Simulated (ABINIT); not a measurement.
**Ca3BiN (Pm-3m): a self-consistent loop beyond G0W0, cycle by cycle**

Aim: iterate the self-energy on Ca3BiN (Pm-3m) and follow the gap from cycle to cycle.

Calculated with ABINIT 10.8.3; LDA and many-body steps on it, plane waves.

## 1. The structure

It takes space group Pm-3m (No. 221, cubic). The conventional cell has a = 4.888 Å, b = 4.888 Å, c = 4.888 Å, α = 90.00°, β = 90.00°, γ = 90.00°. Ca has 2 N at 2.44 Å nearest. Nearest to Bi lie 12 Ca at 3.46 Å. Nearest to N lie 6 Ca at 2.44 Å. Farther neighbours and most contacts between anions are not listed.

Structure file:

```cif
data_structure
_symmetry_space_group_name_H-M 'Pm-3m'
_symmetry_Int_Tables_number 221
_cell_length_a 4.8884
_cell_length_b 4.8884
_cell_length_c 4.8884
_cell_angle_alpha 90.000
_cell_angle_beta 90.000
_cell_angle_gamma 90.000
_cell_volume 116.82
loop_
_atom_site_label
_atom_site_type_symbol
_atom_site_symmetry_multiplicity
_atom_site_Wyckoff_symbol
_atom_site_fract_x
_atom_site_fract_y
_atom_site_fract_z
_atom_site_occupancy
Ca1 Ca 3 c 0.00000 0.50000 0.50000 1
Bi1 Bi 1 a 0.00000 0.00000 0.00000 1
N1 N 1 b 0.50000 0.50000 0.50000 1
```

The cell and positions come from the Crystallography Open Database and are kept as given unless a step says otherwise. Spin-orbit coupling is left out unless a step names it.

## 2. Empty states on the mesh, 2×2×2 mesh, 116 bands

This step: ABINIT 10.8.3; DFT, LDA, plane waves, norm-conserving pseudopotentials.

The sums over transitions need many empty states on a uniform mesh; this step solves for them.

run.abi reads:

```
acell 3*1.0 Angstrom
rprim 
  4.888400000000 0.000000000000 0.000000000000
  0.000000000000 4.888400000000 0.000000000000
  0.000000000000 0.000000000000 4.888400000000
ntypat 3
znucl 20 83 7
natom 5
typat 1 1 1 2 3
xred 
  0.000000000000 0.500000000000 0.500000000000
  0.500000000000 0.000000000000 0.500000000000
  0.500000000000 0.500000000000 0.000000000000
  0.000000000000 0.000000000000 0.000000000000
  0.500000000000 0.500000000000 0.500000000000
pp_dirpath "pseudos"
pseudos "Ca.upf, Bi.upf, N.upf"
ecut 36
ngkpt 2 2 2
nshiftk 1
shiftk 0 0 0
kptopt 1
chksymbreak 0
iscf -2
irdden 1
istwfk *1
nband 116
nbdbuf 10
tolwfr 1e-09
nstep 60
prtvol 0
indata_prefix "in"
outdata_prefix "out"
tmpdata_prefix "tmp"
```

The run is started by

```console
$ OMP_NUM_THREADS=1 mpirun -n 4 abinit run.abi > log
```

Numbers of over 12 decimals in the logs are rounded to 6 here.

The program printed:

```text
.Version 10.8.3 of ABINIT. v10.8.2 released Aug 2026.

 Symmetries : space group Pm -3 m (#221); Bravais cP (primitive cubic)
[... echo of the input left out ...]
== DATASET  1 ==================================================================
-   mpi_nproc: 4, omp_nthreads: 1 (-1 if OMP is not activated)

--- !DatasetInfo
iteration_state: {dtset: 1, }
dimensions: {natom: 5, nkpt: 4, mband: 116, nsppol: 1, nspinor: 1, nspden: 1, mpw: 8217, }
cutoff_energies: {ecut:  36.0, pawecutdg:  -1.0, }
[...]
1.31632    1.31632    1.37866    1.37866    1.37866    1.38073    1.39725    1.39725
   1.39725    1.40482    1.40482    1.44275    1.48767    1.48767    1.48767    1.56460
   1.56461    1.56463    1.60894    1.61289
 prteigrs : prtvol=0 or 1, do not print more k-points.

== END DATASET(S) ==============================================================
================================================================================

 -outvars: echo values of variables after computation  --------
            nband         116
             nkpt           4
          spgroup         221
 [... the other variables as echoed above ...]

 Calculation completed.
```

Run time: 30 s. Hardware: 4 MPI ranks of Arm Neoverse V2, shared host; peak memory 0.39 GiB.

Numbers from this step:

```yaml
gap: 0.3380 eV
k_of_the_valence_top: 0, 0, 0
k_of_the_conduction_bottom: 0, 0, 0
least_direct_gap: 0.3380 eV
k_points_computed: 4
lowest_point_of_the_top_converged_band_above_the_valence_top: 31.21 eV
```

On this mesh the gap is 0.338 eV.

The density comes from a self-consistent run that is not shown.

## 3. Screening, 2×2×2 mesh, 106 bands, screening to 106.1 eV

The RPA dielectric matrix is built and inverted for each q.

This step: RPA screening on LDA, plane waves, norm-conserving pseudopotentials.

run.abi: that of step 2 with these lines changed.

```diff
@@ -23,10 +23,11 @@
 chksymbreak 0
-iscf -2
-irdden 1
 istwfk *1
-nband 116
-nbdbuf 10
-tolwfr 1e-09
-nstep 60
-prtvol 0
+occopt 1
+irdwfk 1
+optdriver 3
+nband 106
+ecuteps 3.9
+inclvkb 2
+awtr 1
+symchi 1
 indata_prefix "in"
```

The program printed:

```text
.Version 10.8.3 of ABINIT. v10.8.2 released Aug 2026.

 Symmetries : space group Pm -3 m (#221); Bravais cP (primitive cubic)
[... echo of the input left out ...]
== DATASET  1 ==================================================================
-   mpi_nproc: 4, omp_nthreads: 1 (-1 if OMP is not activated)

--- !DatasetInfo
iteration_state: {dtset: 1, }
dimensions: {natom: 5, nkpt: 4, mband: 106, nsppol: 1, nspinor: 1, nspden: 1, mpw: 8217, }
cutoff_energies: {ecut:  36.0, pawecutdg:  -1.0, }
electrons: {nelect:   5.80000000E+01, charge:   0.00000000E+00, occopt:   1.00000000E+00, tsmear:   1.00000000E-02, }

 SCREENING: Calculation of the susceptibility and dielectric matrices

 Based on a program developped by R.W. Godby, V. Olevano, G. Onida, and L. Reining.
 Incorporated in ABINIT by V. Olevano, G.-M. Rignanese, and M. Torrent.
.Using double precision arithmetic ; gwpc =  8

[... cell and pseudopotentials left out ...]
--------------------------------------------------------------------------------

 ==== K-mesh for the wavefunctions ====
 Number of points in the irreducible wedge :     4
[... list of points left out ...]
 Together with 48 symmetry operations and time-reversal symmetry
 yields     8 points in the full Brillouin Zone.

 ==== Q-mesh for the screening function ====
 Number of points in the irreducible wedge :     4
[... list of points left out ...]
 Together with 48 symmetry operations and time-reversal symmetry
 yields     8 points in the full Brillouin Zone.

 setmesh: FFT mesh size selected  =    36x   36x   36
          total number of points  =        46656

 vcoul_init : cutoff-mode = AUXILIARY_FUNCTION
 q-points for optical limit:   1
     1)      0.000010    0.000020    0.000030

- screening: taking advantage of time-reversal symmetry
- Maximum band index for partially occupied states nbvw = 29
- Remaining bands to be divided among processors   nbcw = 77
- Number of bands treated by each node ~19

 Number of electrons calculated from density =   58.0000; Expected =   58.0000
 average of density, n =  0.073575
 r_s =    1.4804
 omega_plasma =   26.1650 [eV]

 calculating chi0 at frequencies [eV] :
  1    0.000000E+00    0.000000E+00
  2    0.000000E+00    2.616503E+01

--------------------------------------------------------------------------------
  q-point number  1        q = ( 0.000000, 0.000000, 0.000000) [r.l.u.]
--------------------------------------------------------------------------------
[... chi0 elements left out ...]
 For q-point:  0.000010 0.000020 0.000030
  dielectric constant = 300.7582
  dielectric constant without local fields = 356.0837

  Average fulfillment of the sum rule on Im[epsilon] for q-point    1 :     49.82  [%]
[... wings left out ...]
  q-point number  2        q = ( 0.500000, 0.000000, 0.000000) [r.l.u.]
--------------------------------------------------------------------------------
[... chi0 elements left out ...]
  Average fulfillment of the sum rule on Im[epsilon] for q-point    2 :     57.46  [%]

 [... 2 further q-points ...]
```

It took 23 s on 4 MPI ranks; peak memory 1.2 GiB; 90 s of CPU time.

This step gave:

| Item | Value |
| --- | --- |
| ε∞ with local fields, on this mesh, along the program's q direction | 300.8 |
| the same without local fields | 356.1 |
| plasma frequency | 26.16 eV |
| plane waves in the screening matrix | 257 |

Local fields lower ε∞ by 16 %. The value itself is an artefact of the mesh, where one narrow direct gap carries too much weight.

## 4. G0W0

The self-energy is evaluated for the states that the input lists, and the levels follow from it, in one-shot runs by the linearised quasiparticle equation.

This step: G0W0 on LDA, plane waves, norm-conserving pseudopotentials.

run.abi: that of step 3 with these lines changed.

```diff
@@ -26,8 +26,15 @@
 irdwfk 1
-optdriver 3
+optdriver 4
 nband 106
+gwcalctyp 0
+ecutsigx 36
+symsigma 1
+nkptgw 1
+kptgw 
+  0.0000000000 0.0000000000 0.0000000000
+bdgw 
+  27 31
 ecuteps 3.9
-inclvkb 2
-awtr 1
-symchi 1
+irdscr 1
+ppmodel 1
 indata_prefix "in"
```

The program printed:

```text
.Version 10.8.3 of ABINIT. v10.8.2 released Aug 2026.

 Symmetries : space group Pm -3 m (#221); Bravais cP (primitive cubic)
[... echo of the input left out ...]
== DATASET  1 ==================================================================
-   mpi_nproc: 4, omp_nthreads: 1 (-1 if OMP is not activated)

--- !DatasetInfo
iteration_state: {dtset: 1, }
dimensions: {natom: 5, nkpt: 4, mband: 106, nsppol: 1, nspinor: 1, nspden: 1, mpw: 8217, }
cutoff_energies: {ecut:  36.0, pawecutdg:  -1.0, }
electrons: {nelect:   5.80000000E+01, charge:   0.00000000E+00, occopt:   1.00000000E+00, tsmear:   1.00000000E-02, }

 SIGMA: Calculation of the GW corrections

 Based on a program developped by R.W. Godby, V. Olevano, G. Onida, and L. Reining.
 Incorporated in ABINIT by V. Olevano, G.-M. Rignanese, and M. Torrent.
.Using double precision arithmetic ; gwpc =  8

[... cell and pseudopotentials left out ...]
--------------------------------------------------------------------------------

 ==== K-mesh for the wavefunctions ====
 Number of points in the irreducible wedge :     4
[... list of points left out ...]
 Together with 48 symmetry operations and time-reversal symmetry
 yields     8 points in the full Brillouin Zone.

 ==== Q-mesh for screening function ====
 Number of points in the irreducible wedge :     4
[... list of points left out ...]
 Together with 48 symmetry operations and time-reversal symmetry
 yields     8 points in the full Brillouin Zone.

 vcoul_init : cutoff-mode = AUXILIARY_FUNCTION
 q-points for optical limit:   1
     1)      0.000010    0.000020    0.000030
 setmesh: FFT mesh size selected  =    50x   50x   50
          total number of points  =       125000

 Number of electrons calculated from density =   58.0000; Expected =   58.0000
 average of density, n =  0.073575
 r_s =    1.4804
 omega_plasma =   26.1650 [eV]

 === KS Band Gaps ===
  >>>> For spin  1
   Minimum direct gap =   0.3382 [eV], located at k-point      :   0.0000  0.0000  0.0000
   Fundamental gap    =   0.3382 [eV], Top of valence bands at :   0.0000  0.0000  0.0000
                                       Bottom of conduction at :   0.0000  0.0000  0.0000
 SIGMA fundamental parameters:
 PLASMON POLE MODEL  1
 number of plane-waves for SigmaX                 8217
 number of plane-waves for SigmaC and W            257
 number of plane-waves for wavefunctions          8217
 number of bands                                   106
 number of independent spin polarizations            1
 number of spinorial components                      1
 number of k-points in IBZ                           4
 number of q-points in IBZ                           4
 number of symmetry operations                      48
 number of k-points in BZ                            8
 number of q-points in BZ                            8
 number of frequencies for dSigma/dE                 9
 frequency step for dSigma/dE [eV]                0.25
 number of omega for Sigma on real axis              0
 max omega for Sigma on real axis  [eV]           0.00
 zcut for avoiding poles [eV]                     0.10

 EPSILON^-1 parameters (SCR file):
 dimension of the eps^-1 matrix on file            257
 dimension of the eps^-1 matrix used               257
 number of plane-waves for wavefunctions          8217
 number of bands                                   106
 number of q-points in IBZ                           4
 number of frequencies                               2
 number of real frequencies                          1
 number of imag frequencies                          1

 matrix elements of self-energy operator (all in [eV])

 Perturbative Calculation

--- !SelfEnergy_ee
iteration_state: {dtset: 1, }
kpoint     : [   0.000,    0.000,    0.000, ]
spin       : 1
KS_gap     :    0.338
QP_gap     :    0.827
Delta_QP_KS:    0.489
data: !SigmaeeData |
     Band     E0 <VxcDFT>   SigX SigC(E0)      Z dSigC/dE  Sig(E)    E-E0       E
       27   7.017 -13.970 -16.039   2.570   0.779  -0.283 -13.580   0.390   7.408
       28   7.017 -13.970 -16.039   2.570   0.779  -0.283 -13.580   0.390   7.408
       29   7.017 -13.970 -16.039   2.570   0.779  -0.283 -13.580   0.390   7.408
       30   7.356 -10.085  -4.993  -3.998   0.804  -0.244  -9.206   0.879   8.235
       31   7.356 -10.085  -4.993  -3.998   0.804  -0.244  -9.206   0.879   8.235

== END DATASET(S) ==============================================================
================================================================================

 -outvars: echo values of variables after computation  --------
           etotal      0.0000000000E+00
            nband         106
             nkpt           4
          spgroup         221
 [... the other variables as echoed above ...]

 Calculation completed.
```

Wall time 5.3 s (4 MPI ranks); peak memory 0.79 GiB.

This step gave:

* G0W0 gap on the points computed: 0.8270 eV
* starting gap on the mesh: 0.3380 eV
* k of the valence top: 0, 0, 0
* k of the conduction bottom: 0, 0, 0
* Z at the valence top: 0.779
* Z at the conduction bottom: 0.804
* least direct G0W0 gap on the computed points: 0.8270 eV

The gap on the mesh goes from 0.34 eV to 0.83 eV, a correction of +0.49 eV.

## 5. evGW0, cycle 1

This step: evGW0 on LDA, plane waves, norm-conserving pseudopotentials.

run.abi: that of step 4 with these lines changed.

```diff
@@ -28,10 +28,16 @@
 nband 106
-gwcalctyp 0
+gwcalctyp 10
 ecutsigx 36
 symsigma 1
-nkptgw 1
+nkptgw 4
 kptgw 
   0.0000000000 0.0000000000 0.0000000000
+  0.5000000000 0.0000000000 0.0000000000
+  0.5000000000 0.5000000000 0.0000000000
+  0.5000000000 0.5000000000 0.5000000000
 bdgw 
-  27 31
+  24 42
+  24 42
+  24 42
+  24 42
 ecuteps 3.9
```

The program printed:

```text
.Version 10.8.3 of ABINIT. v10.8.2 released Aug 2026.

 Symmetries : space group Pm -3 m (#221); Bravais cP (primitive cubic)
[... echo of the input left out ...]
== DATASET  1 ==================================================================
-   mpi_nproc: 4, omp_nthreads: 1 (-1 if OMP is not activated)

--- !DatasetInfo
iteration_state: {dtset: 1, }
dimensions: {natom: 5, nkpt: 4, mband: 106, nsppol: 1, nspinor: 1, nspden: 1, mpw: 8217, }
cutoff_energies: {ecut:  36.0, pawecutdg:  -1.0, }
electrons: {nelect:   5.80000000E+01, charge:   0.00000000E+00, occopt:   1.00000000E+00, tsmear:   1.00000000E-02, }

 SIGMA: Calculation of the GW corrections

 Based on a program developped by R.W. Godby, V. Olevano, G. Onida, and L. Reining.
 Incorporated in ABINIT by V. Olevano, G.-M. Rignanese, and M. Torrent.
.Using double precision arithmetic ; gwpc =  8

[... cell and pseudopotentials left out ...]
--------------------------------------------------------------------------------

 ==== K-mesh for the wavefunctions ====
 Number of points in the irreducible wedge :     4
[... list of points left out ...]
 Together with 48 symmetry operations and time-reversal symmetry
 yields     8 points in the full Brillouin Zone.

 ==== Q-mesh for screening function ====
 Number of points in the irreducible wedge :     4
[... list of points left out ...]
 Together with 48 symmetry operations and time-reversal symmetry
 yields     8 points in the full Brillouin Zone.

 vcoul_init : cutoff-mode = AUXILIARY_FUNCTION
 q-points for optical limit:   1
     1)      0.000010    0.000020    0.000030
 setmesh: FFT mesh size selected  =    50x   50x   50
          total number of points  =       125000

 Number of electrons calculated from density =   58.0000; Expected =   58.0000
[...]
--- !SelfEnergy_ee
iteration_state: {dtset: 1, }
kpoint     : [   0.500,    0.500,    0.000, ]
spin       : 1
KS_gap     :    3.438
QP_gap     :    3.851
Delta_QP_KS:    0.414
data: !SigmaeeData |
     Band     E_DFT   <VxcDFT>   E(N-1)  <Hhartree>   SigX  SigC[E(N-1)]    Z     dSigC/dE  Sig[E(N)]  DeltaE  E(N)_pert E(N)_diago
[...]
--- !SelfEnergy_ee
iteration_state: {dtset: 1, }
kpoint     : [   0.500,    0.500,    0.500, ]
spin       : 1
KS_gap     :    3.978
QP_gap     :    5.220
Delta_QP_KS:    1.242
data: !SigmaeeData |
     Band     E_DFT   <VxcDFT>   E(N-1)  <Hhartree>   SigX  SigC[E(N-1)]    Z     dSigC/dE  Sig[E(N)]  DeltaE  E(N)_pert E(N)_diago
[...]
41    13.086   -16.866    13.086    29.952    -8.279    -5.316     0.763    -0.310   -14.369     2.497    15.583    16.357
       42    13.238   -10.042    13.238    23.279    -4.595    -4.754     0.784    -0.276    -9.499     0.543    13.780    16.357

 New Fermi energy :        2.933915E-01 Ha ,    7.983590E+00 eV

 === QP Band Gaps ===
  >>>> For spin  1
   Minimum direct gap =   0.9312 [eV], located at k-point      :   0.0000  0.0000  0.0000
   Fundamental gap    =   0.9312 [eV], Top of valence bands at :   0.0000  0.0000  0.0000
                                       Bottom of conduction at :   0.0000  0.0000  0.0000

 writing QP data on file : out_QPS

 Convergence of QP corrections
 >>>>> For spin  1 <<<<<
.  kptgw no:  1; Maximum DeltaE = (   0.000   0.000) for band index: 18
.  kptgw no:  2; Maximum DeltaE = (   1.965   0.000) for band index: 19
.  kptgw no:  3; Maximum DeltaE = (   1.604   0.000) for band index: 19
.  kptgw no:  4; Maximum DeltaE = (   0.552   0.000) for band index: 16

== END DATASET(S) ==============================================================
================================================================================

 -outvars: echo values of variables after computation  --------
           etotal      0.0000000000E+00
            nband         106
             nkpt           4
          spgroup         221
 [... the other variables as echoed above ...]

 Calculation completed.
```

The job ended after 40 s (4 MPI ranks; peak memory 1.6 GiB).

This step gave:

* quasiparticle gap on the mesh: 0.931 eV
* gap of the density functional on the mesh: 0.3380 eV
* k of the valence top: 0, 0, 0
* k of the conduction bottom: 0, 0, 0
* Z at the valence top: 0.779
* Z at the conduction bottom: 0.804
* least direct quasiparticle gap on the computed points: 0.931 eV

Against G0W0 in ABINIT (2×2×2 mesh, 106 bands, screening to 106.1 eV, Godby-Needs plasmon pole), the gap moves by +0.104 eV. This first cycle still uses the starting levels; it takes the full correction, at all points of the mesh, and its linearised value is 0.827 eV.

## 6. evGW0, cycle 2

The corrected levels of the last cycle go back in.

run.abi: that of step 5 with these lines changed.

```diff
@@ -45,2 +45,3 @@
 ppmodel 1
+irdqps 1
 indata_prefix "in"
```

The program printed:

```text
.Version 10.8.3 of ABINIT. v10.8.2 released Aug 2026.

 Symmetries : space group Pm -3 m (#221); Bravais cP (primitive cubic)
[... echo of the input left out ...]
== DATASET  1 ==================================================================
-   mpi_nproc: 4, omp_nthreads: 1 (-1 if OMP is not activated)

--- !DatasetInfo
iteration_state: {dtset: 1, }
dimensions: {natom: 5, nkpt: 4, mband: 106, nsppol: 1, nspinor: 1, nspden: 1, mpw: 8217, }
cutoff_energies: {ecut:  36.0, pawecutdg:  -1.0, }
[...]
.  kptgw no:  2; Maximum DeltaE = (  -0.143   0.002) for band index: 19
.  kptgw no:  3; Maximum DeltaE = (  -0.153   0.001) for band index: 19
.  kptgw no:  4; Maximum DeltaE = (  -0.114   0.001) for band index: 17

== END DATASET(S) ==============================================================
================================================================================

 -outvars: echo values of variables after computation  --------
           etotal      0.0000000000E+00
            nband         106
             nkpt           4
          spgroup         221
 [... the other variables as echoed above ...]

 Calculation completed.
```

Run time: 39 s. Hardware: 4 MPI ranks; peak memory 1.6 GiB; 2.6 min of CPU time.

Numbers from this step:

```yaml
quasiparticle_gap_on_the_mesh: 0.9270 eV
gap_of_the_density_functional_on_the_mesh: 0.3380 eV
k_of_the_valence_top: 0, 0, 0
k_of_the_conduction_bottom: 0, 0, 0
least_direct_quasiparticle_gap_on_the_computed_points: 0.9270 eV
```

Against the cycle before, the gap moves by −0.004 eV.

(Part 1 of 3 ends here.)

[Paths, hosts, dates, memory and timing lines, banners, echoed tables and standing remarks are left out of the program output.]

[Logs are printed without paths, hosts, clocks, repeated set-up lines and the standing remarks that a program may print on its own settings, such as how far it seeks lower states.]

[Runs of the session that timed out or met a known fault of the program may be left out.]

[Hosts, paths, dates, database ids (printed as entryN), source tags and the programs' standing remarks are cut or masked in the printed files.]

[G0W0 gaps are taken among the corrected bands and points alone; a level outside them can change the order at an edge.]

[Where the unnamed code stands beside ABINIT at settings called matched, ABINIT's density can come from a denser mesh and the files from another edition; pairs whose starting gaps differed by over 0.03 eV were left out, so agreement reads better than it is.]
